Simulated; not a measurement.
# The substitutional impurity Cl_O in SrO (Fm-3m) at charge −1, part 2 of 2

Aim: the structure, spin and electronic states of Cl_O in SrO (Fm-3m) with charge −1. The model is a cell of 54 host atoms with 1 O taken out and 1 Cl put in.

Plane-wave PAW DFT, r2SCAN; relaxation and single points of a defect supercell at fixed charge in a uniform background.

So far: The starting structure; Relaxing the atoms, r2SCAN.

## 3. Levels and charges at this geometry

Level of this step: plane-wave PAW DFT, r2SCAN; single point of a charged defect supercell on the structure relaxed with r2SCAN; PAW set soft_1.

Defect states can disperse in a cell of this size, so the energy is taken again at a 2×2×2 shifted mesh, on the relaxed structure. This run also reports how far each state near the gap is spread, and the spin density at the nuclei.

The sampling is now a 2×2×2 shifted mesh.

File qm1_M2.point/input.yaml:

```yaml
crystal:
  checkpoint: "../qm1_M2.relax.run"
  host: checkpoint
total_charge: -1
basis:
  ecutwfc: 500
  xc_grid: 2
hamiltonian:
  xc: r2scan
  pseudopotentials: { kind: paw, paw: { folder: soft_1 } }
kpoints:
  mp_grid: { grid: [2, 2, 2], shift: [0.5, 0.5, 0.5] }
magnetization:
  spin_polarized: true
  initial_magnetization: 2
  spin_locking: { lock_magnetization: hard }
scf:
  occupations: { method: fermi_dirac, width: 0.01 }
  max_iter: 60
output:
  forces: true
  eigenvalues: true
  charged_corrections:
    epsilon: 3.86
    static_epsilon: 21.43
    defect_position: [0.666667, 0.666667, 0.333333]
  eigenstates: { localisation: true }
  populations: true
  efg: {}
checkpoint:
  read: "../qm1_M2.relax.run"
  write: "../qm1_M2.point.run"
  compress: false
  write_wavefunctions: false
  write_every: 100000
```

On the command line:

```
> dft run input.yaml --threads 4 --pin off --max-ram 15073MiB --backend cpu --events-out ev --progress --plain --runs-dir out
```

Numbers of over 12 decimals in the logs are rounded to 6 here.

Output:

```text
[...]
crystal.checkpoint: the structure is that of <dir>, a `relax` run, at its step 5: its result, under r2scan at a charge of -1 e; 54 atoms read, 0 with a starting moment; crystal.structure_sha256 for this input is
Sr: output.efg is read without spin–orbit coupling, which moves field gradients at and beside such atoms by some per cent and up to a factor of two; PAW files take it under magnetization.noncollinear and magnetization.spin_orbit
[...]
Crystal: 54 atoms, lattice volume = 927.516 Å³
Basis set: ecut = 500 eV, 23505 PW (Γ), exchange–correlation on 160×160×160 points (8 copies of the dense FFT grid, shifted against one another)
Bands: 272, of which v1, the nominal top of the filled ones, is band 217 counted from 1 (216 counted from 0)
Symmetry: 1 space group operations
[...]
k-points: 4 of 8 (time reversal used)
[...]
Stability of the state it starts from, as read at its close in the collinear treatment: not read, because the mixer in use, unlike msr1, does not test its closes by its own steps (another_mixer); its run was given moments
Starting moments: Σ|m| = 2 μB on 54 of 54 sites; this step starts from the density that it was given
[...]
SCF iter  10: F=-111932.884879 eV  HF=-111932.884879 eV  |F-HF|=3.36e-9  |Δ(HF+E_count)|=   1.78e-8  Δρ=7.24e-7 (↑7.24e-7 ↓7.19e-7)  dr2=9.47e-9  dr2_τ=2.46e-10  dr2_m=5.34e-11  M=2.000 μB ∫|m|=2.226 μB  ethr=5.52e-12  ⟨swp⟩=3.5  Hψ=5392  notcnv=0
SCF 1 converged in 10 iterations: F = -111932.884879 eV  dr2 = 9.47e-9
[...]
this state was not tested for a lower state beside it, because the mixer in use, unlike msr1, does not test its closes by its own steps (another_mixer; see scf.mixing.algorithm and scf.lower_state_search)
SCF converged after 10 iterations
Magnetization: 2.0000 μB (218.0000 up, 216.0000 down)
Absolute magnetization: 2.2146 μB (∫|ρ↑−ρ↓|, with the PAW one-centre terms)
[...]
Per-site moments (μB) at R_I (Å): [(0.018609, 1.061239), (-0.00163219, 0.995662), (0.018612, 1.061169), [... 51 left out ...]
Free energy (F): -111932.884879 eV
[...]
Internal energy: -111932.876152 eV  (E = F + TS)
E sigma→0 (E₀):  -111932.880516 eV
Entropy (-TS):   -0.008727 eV (-0.162 meV/atom)
Fermi energy:    11.909750 (↑ 12.200117, ↓ 9.586705) eV
[...]
--- Forces (eV/Å), atoms counted from 1 ---
  atom   1  Sr    -0.02237928    -0.02492079     0.06130857
  atom   2  O      0.00801889     0.00900904    -0.01701142
  [... 13 atoms left out ...]
  atom  16  O     -0.06249698     0.01913098     0.02017839
  [... 10 atoms left out ...]
  atom  27  Sr    -0.04194898    -0.04367514     0.05822819
  [... 3 atoms left out ...]
  atom  31  Sr    -0.04293136     0.05695476    -0.04181690
  [... 1 atom left out ...]
  atom  33  Sr    -0.06075886     0.04224121     0.04080204
  [... 9 atoms left out ...]
  atom  43  Sr     0.05791810    -0.04527870    -0.04331452
  [... 1 atom left out ...]
  atom  45  Sr     0.04255534    -0.05611882     0.04173555
  atom  46  O     -0.02327606     0.06308777    -0.02029328
  [... 2 atoms left out ...]
  atom  49  Sr     0.04220781     0.04231814    -0.05769143
  atom  50  O     -0.01797784    -0.01850853     0.06477973
  [... 1 atom left out ...]
  atom  52  Cl     0.00003646    -0.00002552     0.00009373
  [... 2 atoms left out ...]
  max |Σ_I F_I| component: 2.12e-4 eV/Å
--- PAW observables at the nuclei: V_zz in 10²¹ V/m², potentials from the cell's mean, atoms counted from 1 ---
  [... 30 lines on atoms farther from the defect left out ...]
  atom  16  O  V_zz =    -0.280878   η = 0.1521   by run symmetry: allowed
            electrostatic potential = -626.059969 V   contact ρ = 2155.800072 e/Å³   contact ρ_s (e/Å³): all electrons -0.013344, valence -0.021530
  [... 20 lines on atoms farther from the defect left out ...]
  atom  27  Sr V_zz =    -0.167086   η = 0.6306   by run symmetry: allowed
[...]
atom  31  Sr V_zz =    -0.180511   η = 0.5229   by run symmetry: allowed
[...]
atom  33  Sr V_zz =    -0.168941   η = 0.5674   by run symmetry: allowed
[...]
atom  43  Sr V_zz =    -0.173567   η = 0.6131   by run symmetry: allowed
[...]
atom  45  Sr V_zz =    -0.184705   η = 0.5645   by run symmetry: allowed
[...]
atom  46  O  V_zz =    -0.278324   η = 0.1593   by run symmetry: allowed
[...]
atom  49  Sr V_zz =    -0.179043   η = 0.7562   by run symmetry: allowed
[...]
atom  50  O  V_zz =    -0.286289   η = 0.1463   by run symmetry: allowed
[...]
atom  52  Cl V_zz =    -0.126934   η = 0.0517   by run symmetry: allowed
[...]
--- Charged-cell corrections in eV (Makov–Payne, q = -1.000 e, ε = 3.860 of the electrons, 21.430 with the ions) ---
[...]
E_corr1          = +0.552417  (monopole, q²α_M/2εL)
  F Makov-Payne    = n/a  (the rows are of the electrons' constant alone; dft place-levels tells what screens the charge)
[...]
--- Band table (eV; the first three rows and the last of 8) ---
[...]
[... further k-points left out ...]
--- Löwdin populations: 54 sites ---
  site symbol       q [e]    m [muB]
     0     Sr      8.3302     0.0018
     1      O      7.3806    -0.0035
  [... 13 atoms left out ...]
    15      O      7.3727    -0.0036
  [... 10 atoms left out ...]
    26     Sr      8.3253     0.0021
  [... 3 atoms left out ...]
    30     Sr      8.3254     0.0021
  [... 1 atom left out ...]
    32     Sr      8.3253     0.0021
  [... 9 atoms left out ...]
    42     Sr      8.3253     0.0021
  [... 1 atom left out ...]
    44     Sr      8.3254     0.0021
    45      O      7.3727    -0.0036
  [... 2 atoms left out ...]
    48     Sr      8.3253     0.0021
    49      O      7.3727    -0.0036
  [... 1 atom left out ...]
    51     Cl      7.6718    -0.0030
  [... 2 atoms left out ...]
  spilling = 0.022293 (of n_electrons = 434.000000)
```

Wall time 5.9 min (4 threads of Arm Neoverse V1, shared host); peak memory 6.5 GiB; 23 min of CPU time.

Reading the cycles: dr2 is the Hartree energy of the density residual (eV), the measure of convergence; HF is the Harris–Foulkes estimate of the energy, which meets the free energy F at convergence.

Under r2SCAN at a 2×2×2 shifted mesh the largest force component on this structure is 0.06 eV/Å.

From eigenstates.tsv, first k-point; energies on the run's zero. The participation number counts the atoms that a state is spread over, of 54; bands count from 0.

| spin | band | energy (eV) | occupation | participation | largest share on | share |
| --- | --- | --- | --- | --- | --- | --- |
| down | 210 | 7.465 | 1.00 | 19.6 | O26 | 0.08 |
| down | 211 | 7.470 | 1.00 | 19.3 | O32 | 0.08 |
| down | 212 | 7.485 | 1.00 | 17.8 | O26 | 0.10 |
| down | 213 | 7.485 | 1.00 | 17.8 | O6 | 0.10 |
| down | 214 | 7.558 | 1.00 | 19.9 | O6 | 0.08 |
| down | 215 | 7.558 | 1.00 | 19.9 | O26 | 0.08 |
| down | 216 | 11.836 | 0.00 | 48.5 | Cl52 | 0.03 |
| down | 217 | 11.836 | 0.00 | 48.5 | Cl52 | 0.03 |
| down | 218 | 11.918 | 0.00 | 46.7 | Cl52 | 0.04 |
| down | 219 | 12.302 | 0.00 | 47.9 | Cl52 | 0.03 |
| down | 220 | 12.302 | 0.00 | 47.9 | Cl52 | 0.03 |
| up | 215 | 7.559 | 1.00 | 19.9 | O26 | 0.08 |
| up | 216 | 11.739 | 1.00 | 48.2 | Cl52 | 0.03 |
| up | 217 | 11.740 | 1.00 | 48.3 | Cl52 | 0.03 |
| up | 218 | 11.833 | 1.00 | 46.1 | Cl52 | 0.05 |
| up | 219 | 12.207 | 0.33 | 47.8 | Cl52 | 0.03 |
| up | 220 | 12.207 | 0.32 | 47.8 | Cl52 | 0.03 |
| up | 221 | 12.418 | 0.00 | 47.6 | Sr7 | 0.03 |
| up | 222 | 12.523 | 0.00 | 53.7 | O10 | 0.02 |
| up | 223 | 12.828 | 0.00 | 50.0 | Sr35 | 0.03 |
| up | 224 | 12.829 | 0.00 | 50.0 | Sr21 | 0.03 |
| up | 225 | 12.886 | 0.00 | 49.6 | Cl52 | 0.03 |

Löwdin populations of the atoms near the centre, and their excess over far atoms of the same element, which can also hold differences between inequivalent host sites (the log counts sites from 0):

| atom | distance from the centre (Å) | electrons | excess |
| --- | --- | --- | --- |
| Cl52 | 0.00 | 7.672 | - |
| Sr43 | 2.78 | 8.325 | -0.005 |
| Sr45 | 2.78 | 8.325 | -0.005 |
| Sr27 | 2.78 | 8.325 | -0.005 |
| Sr49 | 2.79 | 8.325 | -0.005 |
| Sr31 | 2.79 | 8.325 | -0.005 |
| Sr33 | 2.79 | 8.325 | -0.005 |
| O46 | 3.64 | 7.373 | -0.004 |

The atoms' spheres hold 0.48 of the 2 μB, none over 0.02 μB.

Contact couplings A = (2/3) μ0 ge μB gN μN ρs / (2S h), for each element's most abundant magnetic isotope:

| atom | isotope | distance from the centre (Å) | contact spin density (e/Å³) | A (MHz) |
| --- | --- | --- | --- | --- |
| Cl52 | 35Cl | 0.00 | -0.154 | -5.0 |
| Sr31 | 87Sr | 2.79 | -0.183 | 2.6 |
| Sr45 | 87Sr | 2.78 | -0.183 | 2.6 |
| Sr27 | 87Sr | 2.78 | -0.183 | 2.6 |
| Sr49 | 87Sr | 2.79 | -0.183 | 2.6 |
| Sr33 | 87Sr | 2.79 | -0.183 | 2.6 |
| Sr43 | 87Sr | 2.78 | -0.183 | 2.6 |
| Sr9 | 87Sr | 5.77 | -0.143 | 2.1 |
| Sr21 | 87Sr | 5.77 | -0.143 | 2.1 |
| Sr35 | 87Sr | 5.77 | -0.143 | 2.1 |

From the caveats of place-levels on the r2SCAN run of this state at a 2×2×2 shifted mesh, each cut to its opening words:

- charge −1 (2 μB): it parts from the run at its places by a charge that spreads by about 3.4 Å along one vector (1.5 Å or more is wide), by its potential at epsilon 3.86, taken [...]
- charge −1 (2 μB): its alignment with the host at atomic sites is doubtful: the cell is too small to show whether the defect's potential has decayed: take a larger one
- charge −1 (2 μB): its moments are held at its close (magnetization.spin_locking), by a field of 0.290 eV a Bohr magneton, and its energy and levels are of the state that this [...]
- charge −1 (2 μB): flagged: stability check not made

## 4. What came out

- charge: −1
- total moment: 2.00 μB, locked in the input
- energy over the lowest state of this charge, uncorrected: 0.34 eV
- energy gained in the first finished relaxation of this state as set up: 1.81 eV, from the randomly displaced start
- largest displacement from the ideal sites: 0.21 Å
- neighbours of Cl52: Sr 2.78, Sr 2.78, Sr 2.78, Sr 2.79, Sr 2.79, Sr 2.79 Å
- move of Cl52 off its site: 0.00 Å
- states at the filling edge: filled in part

At charge −1 the cell relaxes by 1.81 eV from its start (a figure that depends in part on that start) in its first finished relaxation; after the last one (r2SCAN) atoms stand up to 0.21 Å from the ideal sites. place-levels (r2SCAN) holds charge −1 at 0 μB (lowest) and 2 μB (0.35 eV over the lowest), and puts (0/−1) at 3.86 eV (with band filling) above the valence top, with a gap of 3.80 eV. Another run of this charge, with another spin or start, lies 0.34 eV lower under r2SCAN at a 2×2×2 shifted mesh, so this is not the ground state. The energy fell by 1.810 eV from the randomly displaced start; against the sites as typed, Sr27 ends farthest off, by 0.21 Å, once the mean shift is taken out. Under r2SCAN at a 2×2×2 shifted mesh, some levels at the filling edge are filled in part, under a smearing of 0.01 eV. Under r2SCAN the spin or a carrier reads as spread out; as far as it is, those hyperfine couplings shrink as the cell grows and aren't those of a centre alone. Keep in mind: r2SCAN makes the gap too small and tends to spread out bound carriers.

[Logs are printed without paths, hosts, clocks, repeated set-up lines and the standing remarks that a program may print on its own settings, such as how far it seeks lower states.]

[Hosts, paths, dates, database ids (printed as entryN), source tags and the programs' standing remarks are cut or masked in the printed files.]

[A defect's name tells the site on which it was built; relaxed atoms can leave that site.]

[For some hosts the program warned that the k-mesh of the response run may be too coarse for force constants and the static dielectric constant; such warnings are not shown here.]
